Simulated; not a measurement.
## K_Cd (+1) in a 72-atom cell of CdS (P6_3mc)

How does the lattice of CdS (P6_3mc) respond to K_Cd at charge +1, and which states lie at the filling edge? The model is a cell of 72 host atoms with 1 Cd taken out and 1 K put in.

Calculated with an electronic-structure code; plane-wave PAW DFT, r2SCAN; relaxation and single points of a defect supercell at fixed charge in a uniform background.

### 1. The starting structure

The cell holds 72 atoms: 35 Cd, 36 S and 1 K. Cell: a = 12.492 Å, b = 12.492 Å, c = 13.535 Å, α = 90.0°, β = 90.0°, γ = 120.0°. It derives from CdS (space group P6_3mc). Nearest the centre at fractional (0.444, 0.556, 0.500): K38 at 0.00 Å, S11 at 2.54 Å, S43 at 2.54 Å, S35 at 2.54 Å, S40 at 2.55 Å, Cd9 at 4.15 Å, Cd13 at 4.15 Å, Cd41 at 4.15 Å. The cell carries charge +1.

As a file:

```xyz
72
Lattice="12.4917 0.0000 0.0000 -6.2458 10.8181 0.0000 0.0000 0.0000 13.5350" Properties=species:S:1:pos:R:3 pbc="T T T"
Cd    2.0819    1.2020    3.3845
Cd    0.0000    2.4040    0.0007
S     2.0819    1.2020    5.9344
S     0.0000    2.4040    2.5506
Cd    2.0819    1.2020   10.1520
Cd    0.0000    2.4040    6.7682
S     2.0819    1.2020   12.7019
S     0.0000    2.4040    9.3181
Cd    0.0000    4.8080    3.3845
Cd   -2.0819    6.0101    0.0007
S     0.0000    4.8080    5.9344
S    -2.0819    6.0101    2.5506
Cd    0.0000    4.8080   10.1520
Cd   -2.0819    6.0101    6.7682
S     0.0000    4.8080   12.7019
S    -2.0819    6.0101    9.3181
Cd   -2.0819    8.4141    3.3845
Cd   -4.1639    9.6161    0.0007
S    -2.0819    8.4141    5.9344
S    -4.1639    9.6161    2.5506
Cd   -2.0819    8.4141   10.1520
Cd   -4.1639    9.6161    6.7682
S    -2.0819    8.4141   12.7019
S    -4.1639    9.6161    9.3181
Cd    6.2458    1.2020    3.3845
Cd    4.1639    2.4040    0.0007
S     6.2458    1.2020    5.9344
S     4.1639    2.4040    2.5506
Cd    6.2458    1.2020   10.1520
Cd    4.1639    2.4040    6.7682
S     6.2458    1.2020   12.7019
S     4.1639    2.4040    9.3181
Cd    4.1639    4.8080    3.3845
Cd    2.0819    6.0101    0.0007
S     4.1639    4.8080    5.9344
S     2.0819    6.0101    2.5506
Cd    4.1639    4.8080   10.1520
K     2.0819    6.0101    6.7682
S     4.1639    4.8080   12.7019
S     2.0819    6.0101    9.3181
Cd    2.0819    8.4141    3.3845
Cd    0.0000    9.6161    0.0007
S     2.0819    8.4141    5.9344
S     0.0000    9.6161    2.5506
Cd    2.0819    8.4141   10.1520
Cd    0.0000    9.6161    6.7682
S     2.0819    8.4141   12.7019
S     0.0000    9.6161    9.3181
Cd   10.4097    1.2020    3.3845
Cd    8.3278    2.4040    0.0007
S    10.4097    1.2020    5.9344
S     8.3278    2.4040    2.5506
Cd   10.4097    1.2020   10.1520
Cd    8.3278    2.4040    6.7682
S    10.4097    1.2020   12.7019
S     8.3278    2.4040    9.3181
Cd    8.3278    4.8080    3.3845
Cd    6.2458    6.0101    0.0007
S     8.3278    4.8080    5.9344
S     6.2458    6.0101    2.5506
Cd    8.3278    4.8080   10.1520
Cd    6.2458    6.0101    6.7682
S     8.3278    4.8080   12.7019
S     6.2458    6.0101    9.3181
Cd    6.2458    8.4141    3.3845
Cd    4.1639    9.6161    0.0007
S     6.2458    8.4141    5.9344
S     4.1639    9.6161    2.5506
Cd    6.2458    8.4141   10.1520
Cd    4.1639    9.6161    6.7682
S     6.2458    8.4141   12.7019
S     4.1639    9.6161    9.3181
```

Known beforehand: the electronic dielectric constant, (6.29, 6.29, 6.38), and the static one, (9.82, 9.82, 10.49), computed on the host (DFPT, PBEsol, on the r2SCAN cell), and a cell off the functional's own equilibrium shifts the ionic part.

The cell's shortest repeat is 12.5 Å.

The total moment is held at 2 μB.

### 2. Relaxing the atoms, r2SCAN

Each atom starts 0.05 Å or so off its site in a random direction: a symmetric start keeps its symmetry, and would miss off-centre moves and Jahn–Teller distortions. Forces are taken at one point at (¼, ¼, ¼). The cell holds 1 electron fewer than the neutral one, with a uniform background that keeps it neutral on the whole. The moment is locked at 2 μB to get this spin state; other moments, where tried, are runs of their own.

File qp1_M2.relax/input.yaml:

```yaml
crystal:
  lattice:
    - [4.16389211, -3.0e-08, 0.0]
    - [-2.08194603, 3.60603636, 0.0]
    - [0.0, 0.0, 6.76750658]
  atoms:
    - { symbol: Cd, position: [0.66666667, 0.33333333, 0.50010523] }
    - { symbol: Cd, position: [0.33333333, 0.66666667, 0.00010523] }
    - { symbol: S, position: [0.66666667, 0.33333333, 0.87689477] }
    - { symbol: S, position: [0.33333333, 0.66666667, 0.37689477] }
  supercell: [3, 3, 2]
  defects: [{ substitution: { at: 37, symbol: K } }]
total_charge: 1
basis:
  ecutwfc: 500
  xc_grid: 2
hamiltonian:
  xc: r2scan
  pseudopotentials: { kind: paw, paw: { folder: soft_1 } }
kpoints:
  mp_grid: { grid: [1, 1, 1], shift: [0.25, 0.25, 0.25] }
magnetization:
  spin_polarized: true
  initial_magnetization: 2
  spin_locking: { lock_magnetization: hard }
scf:
  occupations: { method: fixed }
  max_iter: 60
output:
  forces: true
  charged_corrections: { epsilon: [6.29, 6.29, 6.38], static_epsilon: [9.82, 9.82, 10.49] }
relax:
  f_tol: 0.02
  max_steps: 80
  random_displacement: { amplitude: 0.05, seed: 3814 }
checkpoint:
  write: "../qp1_M2.relax.run"
  compress: false
  write_wavefunctions: true
  write_every: 100000
```

Started as:

```bash
dft run input.yaml --threads 10 --pin off --max-ram 37683MiB --backend cuda --events-out ev --progress --plain --runs-dir out
```

Numbers of over 12 decimals in the logs are rounded to 6 here.

The program printed:

```text
[... repeated set-up lines and file paths are left out, and long positions are rounded to six places ...]
Warning: This run holds its total moment fixed (magnetization.spin_locking.lock_magnetization: hard) and mixes its density by anderson or broyden (scf.mixing.algorithm, typed or taken by auto). [...]
Engine: dft, x86_64-unknown-linux-gnu
Pseudopotentials: kind: paw
Pseudopotential: Cd, paw, valence charge 20, recommended cutoff 500 eV (meta_gga), soft_1/Cd.paw
Pseudopotential: S, paw, valence charge 6, recommended cutoff 500 eV (meta_gga), soft_1/S.paw
Pseudopotential: K, paw, valence charge 9, recommended cutoff 500 eV (meta_gga), soft_1/K.paw
Functional definition: r2SCAN
  parameter k0 = 0.174
  parameter k1 = 0.065
  parameter a1 = 4.9479
  exchange = r2scan_x(k0 = k0, k1 = k1, a1 = a1)
  correlation = r2scan_c
device memory: the entry about to start is reckoned to put 13.6 GiB on a device that reports 78.6 GiB free
GPU FFT provider: cuFFT
GPU libraries: cuBLAS 13.8.2, cuFFT 12.4.0, cuSOLVER 12.3.4
Crystal: 72 atoms, lattice volume = 1829.072 Å³
Basis set: ecut = 500 eV, 46549 PW (Γ), exchange–correlation on 192×192×200 points (8 copies of the dense FFT grid, shifted against one another)
Bands: 556, of which v1, the nominal top of the filled ones, is band 462 counted from 1 (461 counted from 0)
Symmetry: 1 space group operations
k-points: 1
Non-local potential: Cd, projectors of the file, l = 0: 3, l = 1: 2, l = 2: 2, l = 3: 1
Non-local potential: S, projectors of the file, l = 0: 2, l = 1: 2, l = 2: 1
Non-local potential: K, projectors of the file, l = 0: 3, l = 1: 2, l = 2: 2
PAW form: soft (Blöchl's): semilocal exchange-correlation on the pseudo side does not see the compensation charge
PAW frozen core: Cd, regenerated for the run's functional (the file was generated under x = pbe(κ = 0.804, μ = 0.219515), c = pbe(β = 0.066725))
PAW frozen core: S, regenerated for the run's functional (the file was generated under x = pbe(κ = 0.804, μ = 0.219515), c = pbe(β = 0.066725))
PAW frozen core: K, regenerated for the run's functional (the file was generated under x = pbe(κ = 0.804, μ = 0.219515), c = pbe(β = 0.066725))
PAW one-centre angular grid: Cd, 590 points (default); XC on 160 Gauss nodes
PAW one-centre angular grid: S, 302 points (default); XC on 160 Gauss nodes
PAW one-centre angular grid: K, 302 points (default); XC on 160 Gauss nodes
Initial density: superposition of atomic densities (chi_scale 0.1, normalization cell, long waves kept (reshape's long-wave potential 0.10 eV rms))
Starting moments: Σ|m| = 2 μB on 72 of 72 sites
Initial wavefunctions: pseudopotential atomic-orbital guess
GPU buffer pool allocated for 921600 grid points (all kernels)
GPU transforms: local potential and band sums: pruned to the plane-wave sphere, on 96×96×100
Functional: x = r2scan, c = r2scan; τ floored in thin density (d = 2e-4 eV/Å³)
iter 1 solved again at ethr=2.79e-3 eV; its pass at ethr=3.10e-3 eV (dr2=2.58e1 eV) is discarded
SCF iter   1: F=—  HF=-323604.970193 eV  |F-HF|=—  |Δ(HF+E_count)|=         —  Δρ=1.76e-2 (↑1.68e-2 ↓1.76e-2)  dr2=2.58e1  dr2_τ=1.55e-1  dr2_m=2.83e-2  M=2.000 μB ∫|m|=2.044 μB  β_m=1.20  ethr=2.79e-3  ⟨swp⟩=1.0  Hψ=4428  notcnv=0  defer=178
preconditioner: auto → Resta (q_TF=auto, 2.435 Å⁻¹)  ε∞=4.2  [insulator: Δε(μ)=0.117 eV  Ē_g=12.250 eV  n_scr=442 (ndim 8)  ℏωp=22.0 eV  f_vac=0.076  ε∞_Penn≈4.2]
spin=Collinear: Resta preconditioning applied to the charge; magnetization (m = ρ↑ − ρ↓) channel mixes plain (no charge-response kernel on spin).
SCF iter   2: F=—  HF=-323602.289368 eV  |F-HF|=—  |Δ(HF+E_count)|=    2.68e0  Δρ=1.15e-2 (↑1.15e-2 ↓1.13e-2)  dr2=1.15e1  dr2_τ=1.30e-1  dr2_m=2.12e-3  M=2.000 μB ∫|m|=2.236 μB  β_m=1.20  ethr=2.79e-3  ⟨swp⟩=2.0  Hψ=940  notcnv=0  defer=183  κ⁻¹=1.0e0(r=1)
SCF iter   3: F=—  HF=-323601.972946 eV  |F-HF|=—  |Δ(HF+E_count)|=   3.16e-1  Δρ=6.90e-3 (↑4.61e-3 ↓6.90e-3)  dr2=3.30e0  dr2_τ=2.22e-2  dr2_m=1.16e-1  M=2.000 μB ∫|m|=2.524 μB  β_m=1.20  ethr=1.24e-3  ⟨swp⟩=3.0  Hψ=1890  notcnv=0  defer=183  κ⁻¹=4.7e-2(r=2)
SCF iter   4: F=—  HF=-323601.921751 eV  |F-HF|=—  |Δ(HF+E_count)|=   5.12e-2  Δρ=5.07e-3 (↑4.09e-3 ↓5.07e-3)  dr2=2.03e0  dr2_τ=1.03e-2  dr2_m=2.15e-2  M=2.000 μB ∫|m|=2.394 μB  β_m=1.20  ethr=3.57e-4  ⟨swp⟩=2.0  Hψ=1545  notcnv=0  defer=184  κ⁻¹=5.5e-3(r=3)
SCF iter   5: F=—  HF=-323601.959342 eV  |F-HF|=—  |Δ(HF+E_count)|=   3.76e-2  Δρ=4.11e-3 (↑1.67e-3 ↓4.11e-3)  dr2=1.31e0  dr2_τ=1.04e-2  dr2_m=8.02e-2  M=2.000 μB ∫|m|=2.401 μB  β_m=1.20  ethr=2.20e-4  ⟨swp⟩=3.0  Hψ=1736  notcnv=0  defer=184  κ⁻¹=1.8e-3(r=4)
SCF iter   6: F=—  HF=-323601.980535 eV  |F-HF|=—  |Δ(HF+E_count)|=   2.12e-2  Δρ=2.31e-3 (↑1.09e-3 ↓2.31e-3)  dr2=4.21e-1  dr2_τ=2.48e-3  dr2_m=1.83e-2  M=2.000 μB ∫|m|=2.291 μB  β_m=1.20  ethr=1.41e-4  ⟨swp⟩=2.0  Hψ=1580  notcnv=0  defer=184  κ⁻¹=1.8e-3(r=5)
SCF iter   7: F=—  HF=-323601.967859 eV  |F-HF|=—  |Δ(HF+E_count)|=   1.27e-2  Δρ=1.48e-3 (↑8.01e-4 ↓1.48e-3)  dr2=1.98e-1  dr2_τ=1.00e-3  dr2_m=6.61e-3  M=2.000 μB ∫|m|=2.284 μB  β_m=1.20  ethr=4.56e-5  ⟨swp⟩=2.0  Hψ=1410  notcnv=0  defer=184  κ⁻¹=6.9e-4(r=6)
SCF iter   8: F=—  HF=-323601.979827 eV  |F-HF|=—  |Δ(HF+E_count)|=   1.20e-2  Δρ=1.10e-3 (↑3.96e-4 ↓1.10e-3)  dr2=7.32e-2  dr2_τ=6.22e-4  dr2_m=5.33e-3  M=2.000 μB ∫|m|=2.295 μB  β_m=1.20  ethr=2.14e-5  ⟨swp⟩=2.5  Hψ=1582  notcnv=0  defer=184  κ⁻¹=1.7e-4(r=7)
SCF iter   9: F=—  HF=-323601.990008 eV  |F-HF|=—  |Δ(HF+E_count)|=   1.02e-2  Δρ=8.12e-4 (↑3.48e-4 ↓8.12e-4)  dr2=4.41e-2  dr2_τ=3.11e-4  dr2_m=2.33e-3  M=2.000 μB ∫|m|=2.290 μB  β_m=1.20  ethr=7.92e-6  ⟨swp⟩=2.0  Hψ=1538  notcnv=0  defer=184  κ⁻¹=4.1e-5(r=8)
SCF iter  10: F=—  HF=-323601.973876 eV  |F-HF|=—  |Δ(HF+E_count)|=   1.61e-2  Δρ=4.74e-4 (↑2.42e-4 ↓4.74e-4)  dr2=1.33e-2  dr2_τ=1.17e-4  dr2_m=9.18e-4  M=2.000 μB ∫|m|=2.287 μB  β_m=1.20  ethr=4.78e-6  ⟨swp⟩=2.0  Hψ=1580  notcnv=0  defer=184  κ⁻¹=3.5e-5(r=8)
SCF iter  11: F=—  HF=-323601.964694 eV  |F-HF|=—  |Δ(HF+E_count)|=   9.18e-3  Δρ=4.43e-4 (↑1.70e-4 ↓4.43e-4)  dr2=1.35e-2  dr2_τ=8.76e-5  dr2_m=7.16e-4  M=2.000 μB ∫|m|=2.286 μB  β_m=1.20  ethr=1.44e-6  ⟨swp⟩=2.0  Hψ=1293  notcnv=0  defer=181  κ⁻¹=5.2e-5(r=8)
SCF iter  12: F=—  HF=-323601.973153 eV  |F-HF|=—  |Δ(HF+E_count)|=   8.46e-3  Δρ=2.08e-4 (↑1.32e-4 ↓2.08e-4)  dr2=2.24e-3  dr2_τ=2.95e-5  dr2_m=1.75e-4  M=2.000 μB ∫|m|=2.284 μB  β_m=1.20  ethr=1.44e-6  ⟨swp⟩=2.0  Hψ=1578  notcnv=0  defer=179  κ⁻¹=4.4e-5(r=8)
[...]
relax step  10: F+E_penalty+E_count = -323604.05772080 eV  Δ(F+E_penalty+E_count) = -5.704e-4 eV  max|allowed force component| = 1.801e-2 eV/Å  Δτ_max = 0.0129 Å  (12 SCF iters, dr2 threshold 8.15e-7 eV, accepted)
iter 1 solved again at ethr=1.81e-11 eV; its pass at ethr=3.10e-3 eV (dr2=1.67e-7 eV) is discarded
SCF iter   1: F=—  HF=-323604.057721 eV  |F-HF|=—  |Δ(HF+E_count)|=         —  Δρ=1.68e-6 (↑1.06e-6 ↓1.68e-6)  dr2=1.68e-7  dr2_τ=1.64e-9  dr2_m=7.47e-9  M=2.000 μB ∫|m|=2.288 μB  β_m=1.20  ethr=1.81e-11  ⟨swp⟩=3.0  Hψ=3830  notcnv=0  defer=178
SCF iter   2: F=—  HF=-323604.057721 eV  |F-HF|=—  |Δ(HF+E_count)|=   1.37e-8  Δρ=1.21e-6 (↑8.78e-7 ↓1.21e-6)  dr2=1.41e-7  dr2_τ=6.33e-10  dr2_m=1.37e-9  M=2.000 μB ∫|m|=2.288 μB  β_m=1.20  ethr=1.81e-11  ⟨swp⟩=2.0  Hψ=1576  notcnv=0  defer=178  κ⁻¹=1.0e0(r=1)
SCF iter   3: F=—  HF=-323604.057721 eV  |F-HF|=—  |Δ(HF+E_count)|=   3.96e-9  Δρ=8.24e-7 (↑6.43e-7 ↓8.24e-7)  dr2=2.27e-8  dr2_τ=8.45e-10  dr2_m=5.11e-9  M=2.000 μB ∫|m|=2.288 μB  β_m=1.20  ethr=1.08e-11  ⟨swp⟩=2.0  Hψ=3017  notcnv=0  κ⁻¹=5.5e-2(r=2)
SCF iter   4: F=—  HF=-323604.057721 eV  |F-HF|=—  |Δ(HF+E_count)|=   1.43e-8  Δρ=7.72e-7 (↑4.21e-7 ↓7.72e-7)  dr2=3.91e-8  dr2_τ=3.12e-10  dr2_m=1.91e-9  M=2.000 μB ∫|m|=2.288 μB  β_m=1.20  ethr=2.46e-12  ⟨swp⟩=3.0  Hψ=2684  notcnv=0  κ⁻¹=6.6e-3(r=3)
SCF iter   5: F=-323604.057721 eV  HF=-323604.057721 eV  |F-HF|=3.14e-9  |Δ(HF+E_count)|=   1.75e-9  Δρ=3.30e-7 (↑2.63e-7 ↓3.30e-7)  dr2=8.87e-9  dr2_τ=1.98e-10  dr2_m=2.02e-10  M=2.000 μB ∫|m|=2.288 μB  ethr=2.46e-12  ⟨swp⟩=3.0  Hψ=2403  notcnv=0
SCF 11 converged in 5 iterations: F = -323604.057721 eV  dr2 = 8.87e-9
relax step  11: F+E_penalty+E_count = -323604.05772073 eV  Δ(F+E_penalty+E_count) = +6.659e-8 eV  max|allowed force component| = 1.796e-2 eV/Å  Δτ_max = 0.0000 Å  (5 SCF iters, accepted)
NSCF: frozen V_eff on 1 k-points
the band table was solved once a step of the walk had ended and its energy, with any forces and stress, was formed, with the checks that follow a solve (5452 applications of the Hamiltonian). They found nothing against the state; [...]
iter 1 solved again at ethr=1.00e-12 eV; its pass at ethr=3.10e-3 eV (dr2=9.00e-9 eV) is discarded
SCF iter   1: F=—  HF=-323604.057721 eV  |F-HF|=—  |Δ(HF+E_count)|=         —  Δρ=3.31e-7 (↑2.63e-7 ↓3.31e-7)  dr2=8.86e-9  dr2_τ=1.98e-10  dr2_m=2.06e-10  M=2.000 μB ∫|m|=2.288 μB  β_m=1.20  ethr=1.00e-12  ⟨swp⟩=2.0  Hψ=4012  notcnv=0
SCF iter   2: F=-323604.057721 eV  HF=-323604.057721 eV  |F-HF|=2.91e-10  |Δ(HF+E_count)|=   3.61e-9  Δρ=2.47e-7 (↑2.12e-7 ↓2.47e-7)  dr2=6.70e-9  dr2_τ=2.69e-11  dr2_m=3.46e-11  M=2.000 μB ∫|m|=2.288 μB  ethr=1.00e-12  ⟨swp⟩=3.0  Hψ=1771  notcnv=0
SCF 12 converged in 2 iterations: F = -323604.057721 eV  dr2 = 6.70e-9
NSCF: frozen V_eff on 1 k-points
the band table was solved once a step of the walk had ended and its energy, with any forces and stress, was formed, with the checks that follow a solve (4036 applications of the Hamiltonian). They found nothing against the state; [...]
SCF converged after 2 iterations
Stability not checked: this state was not tested for a lower state beside it, because the mixer in use, unlike msr1, does not test its closes by its own steps (another_mixer; see scf.mixing.algorithm and scf.lower_state_search)
Magnetization: 2.0000 μB (463.0000 up, 461.0000 down)
Absolute magnetization: 2.2898 μB (∫|ρ↑−ρ↓|, with the PAW one-centre terms)
Spin contamination: 0.0056 ħ² per cell (⟨S²⟩ above its minimum at these occupations)
Per-site moments (μB) at R_I (Å): [(0.00138775, 1.045005), (0.00122195, 1.043576), (0.020612, 1.047342), [... 69 left out ...]
Free energy (F): -323604.057721 eV
Harris-Foulkes:  -323604.057721 eV  (|F-HF|=2.91e-10)
Internal energy: -323604.057721 eV  (E = F + TS)
E sigma→0 (E₀):  -323604.057721 eV
Fermi energy:    6.008945 (↑ 6.008945, ↓ 6.006325) eV
--- Per-component energies (eV) ---
  E_band       = -19075.157119
  E_kinetic    = 19448.885531
  E_local      = -145303.640273  (includes V_loc(G=0)·N_el)
  E_nonlocal   = 5498.955837
  E_hartree    = 66109.025233
  E_xc         = -8343.740514
  E_vxc        = -10955.160404  (∫ρ·V_xc dr)
  E_paw        = -167264.139051  (= ΣΔE_a)
  E_vpaw       = -20664.782745  (= ΣTr[D̂ρ^β])
  E_aug_tail   = 0.000337  (compensation charges beyond the density's cutoff)
  E_vtau       = 682.533556  (kinetic-family band-sum trace: ∫τ·v_τ [+ j·A + Jᵃ·Aᵃ] dr)
  E_ewald      = -93725.490268
  E_core_change = -23.914553  (= ΣΔE_core)
  E_smearing   = -0.000000  (= −TS)
  E_closure    = 0.000000  (closes the sum)
  E_deformation_potential = 12.476825  (in the stress; not in F)
  Σ components = -323604.057721   (vs F -323604.057721, Δ=0.00e0)
--- Forces (eV/Å), atoms counted from 1 ---
  atom   1  Cd     0.00111055    -0.00092757     0.00023282
  atom   2  Cd    -0.00061733    -0.00110944    -0.00050499
  [... 6 atoms left out ...]
  atom   9  Cd    -0.00171030     0.00192264     0.00170758
  [... 1 atom left out ...]
  atom  11  S     -0.00458251     0.00880459     0.00541013
  [... 1 atom left out ...]
  atom  13  Cd     0.00123270    -0.00123775     0.00127843
  [... 21 atoms left out ...]
  atom  35  S     -0.00291013     0.00956002     0.00390002
  [... 1 atom left out ...]
  atom  37  Cd    -0.00157333    -0.00113137    -0.00122100
  atom  38  K      0.00698791    -0.00442306     0.00406718
  [... 1 atom left out ...]
  atom  40  S      0.00020197    -0.00062886     0.00184763
  atom  41  Cd    -0.00090127     0.00258203     0.01127530
  [... 1 atom left out ...]
  atom  43  S     -0.00251807    -0.00177502     0.00359047
  [... 1 atom left out ...]
  atom  45  Cd     0.00102060     0.00090190    -0.00047986
  [... 27 atoms left out ...]
  max |Σ_I F_I| component: 2.46e-2 eV/Å
--- Charged-cell corrections in eV (Makov–Payne, q = +1.000 e, ε = [9.820, 9.820, 10.490]) ---
  F (periodic)     = -323604.057721  (uncorrected; the corrections below are reported, never added to it)
  E_corr1          = +0.166944  (monopole, q²α_M/2ε̄L, of the cell on which ε is isotropic)
  F Makov-Payne    = -323603.890777  (F + E_corr1; no measured alignment; for a localised charge, not one spread in a band: unchecked)
  no potential alignment in this run, which stands beside a crystal: run the host's input off dft write-host-input, and read the two finished runs by dft place-levels (neither reads a slab, a wire or a sheet, whose cell leaves a vacuum)
--- Band table (eV) ---
  k-point 0 ↑: bands = ["-97.8984", "-97.8712", "-97.8627", "-97.8447", [... 548 left out ...] "13.7326", "13.7796", "13.7993", "13.8384"]
  k-point 0 ↓: bands = ["-97.8832", "-97.8580", "-97.8516", "-97.8347", [... 548 left out ...] "13.7472", "13.7948", "13.8163", "13.8539"]
--- Relaxed structure (11 steps of the walk, 11 accepted, 0 SCFs on fresh bases) ---
  F+E_penalty+E_count = -323604.05772073 eV   max|allowed force component| = 1.796e-2 eV/Å
  atoms:
    - { symbol: Cd, position: [0.223151, 0.112253, 0.250117] }
    - { symbol: Cd, position: [0.108903, 0.220915, -0.002353] }
    [... 6 atoms left out ...]
    - { symbol: Cd, position: [0.212806, 0.439815, 0.241728] }
    [... 1 atom left out ...]
    - { symbol: S, position: [0.169780, 0.422505, 0.425505] }
    [... 1 atom left out ...]
    - { symbol: Cd, position: [0.225350, 0.446954, 0.754473] }
    [... 21 atoms left out ...]
    - { symbol: S, position: [0.582298, 0.423797, 0.427037] }
    [... 1 atom left out ...]
    - { symbol: Cd, position: [0.556981, 0.447265, 0.754226] }
    - { symbol: K, position: [0.430938, 0.533976, 0.480259] }
    [... 1 atom left out ...]
    - { symbol: S, position: [0.446097, 0.557480, 0.700171] }
    - { symbol: Cd, position: [0.557132, 0.779907, 0.246503] }
    [... 1 atom left out ...]
    - { symbol: S, position: [0.565487, 0.800254, 0.432258] }
    [... 1 atom left out ...]
    - { symbol: Cd, position: [0.556003, 0.777562, 0.755179] }
    [... 27 atoms left out ...]
```

It took 40 s on 1 × NVIDIA H100 80GB HBM3 with 10 threads of AMD EPYC 7R13 (Zen 3), shared host; peak memory 4.8 GiB.

Relaxation path:

| step | energy less that of the first step (eV) | largest force component (eV/Å) |
| --- | --- | --- |
| 1 | 0.0000 | 2.4232 |
| 2 | -1.5490 | 0.9397 |
| 3 | -2.0356 | 0.1128 |
| 4 | -2.0610 | 0.0609 |
| 5 | -2.0656 | 0.0344 |
| 6 | -2.0691 | 0.0131 |
| 7 | -2.0698 | 0.0085 |
| 8 | -2.0708 | 0.0153 |
| 9 | -2.0713 | 0.0285 |
| 10 | -2.0719 | 0.0180 |
| 11 | -2.0719 | 0.0180 |

The atoms that moved most (Å, from the sites as typed, ahead of the random displacement, the mean shift of all atoms taken out):

| atom | dx | dy | dz | length |
| --- | --- | --- | --- | --- |
| S11 | -0.515 | -0.241 | -0.178 | 0.596 |
| S35 | 0.466 | -0.227 | -0.157 | 0.542 |
| K38 | -0.031 | -0.237 | -0.270 | 0.361 |
| S43 | -0.013 | 0.240 | -0.086 | 0.255 |
| S40 | 0.012 | 0.017 | 0.156 | 0.158 |
| Cd9 | -0.086 | -0.053 | -0.115 | 0.153 |
| Cd33 | 0.092 | -0.049 | -0.106 | 0.149 |
| Cd14 | -0.080 | 0.093 | 0.080 | 0.147 |

The largest force component ends at 0.0180 eV/Å, within the tolerance of 0.02 eV/Å. The energy fell by 2.07 eV, counted from the randomly displaced start.

Neighbours of K38 at the end:

| atom | distance (Å) |
| --- | --- |
| S11 | 2.931 |
| S35 | 2.931 |
| S43 | 2.953 |
| S40 | 2.988 |
| S36 | 3.852 |
| Cd9 | 4.003 |
| Cd33 | 4.032 |
| Cd6 | 4.042 |
| Cd30 | 4.066 |

[end of part 1 of 2]

[Logs are printed without paths, hosts, clocks, repeated set-up lines and the standing remarks that a program may print on its own settings, such as how far it seeks lower states.]

[Hosts, paths, dates, database ids (printed as entryN), source tags and the programs' standing remarks are cut or masked in the printed files.]

[A defect's name tells the site on which it was built; relaxed atoms can leave that site.]

[For some hosts the program warned that the k-mesh of the response run may be too coarse for force constants and the static dielectric constant; such warnings are not shown here.]
